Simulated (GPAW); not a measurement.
Planning a run of GPAW 26.7.0 on SiO2 (Quartz). The input:

```python
import json
import numpy as np
from gpaw.mpi import world
from gpaw import GPAW

calc = GPAW('gs.gpw').fixed_density(kpts={'size': (6, 6, 4), 'gamma': True},
    nbands=143,
    convergence={'bands': 123},
    txt='nscf.txt')
calc.write('full.gpw', mode='all')
res = {}
kpts = calc.get_ibz_k_points()
res['kpts'] = kpts
res['eigenvalues'] = [calc.get_eigenvalues(kpt=k) for k in range(len(kpts))]
res['n_electrons'] = calc.get_number_of_electrons()

if world.rank == 0:
    with open('result.json', 'w') as f:
        json.dump(res, f, default=lambda x: x.tolist())
```

```sh
mpirun -n 4 gpaw python run.py
```

The stored states that it reads are on a 6×6×4 mesh. Symmetry: P3_121, No. 152, trigonal system. Conventional cell: a = 4.916 Å, b = 4.916 Å, c = 5.409 Å, α = 90.00°, β = 90.00°, γ = 120.00°. Nearest to Si lie 4 O at 1.61 Å. Nearest to O lie 2 Si at 1.61 Å. Farther neighbours and most contacts between anions are not listed.

Question: Estimate wall time and host memory on 4 MPI ranks of Intel Xeon Platinum 8259CL at 2.50GHz (Skylake/Cascade Lake), shared host.

It took 3.2 min; on shared hardware allow 95 s to 6.3 min. Peak host memory was 1.4 GiB.

[Paths, hosts, dates, memory and timing lines, banners, echoed tables and standing remarks are left out of the program output.]

[Logs are printed without paths, hosts, clocks, repeated set-up lines and the standing remarks that a program may print on its own settings, such as how far it seeks lower states.]

[Runs of the session that timed out or met a known fault of the program may be left out.]

[Hosts, paths, dates, database ids (printed as entryN), source tags and the programs' standing remarks are cut or masked in the printed files.]
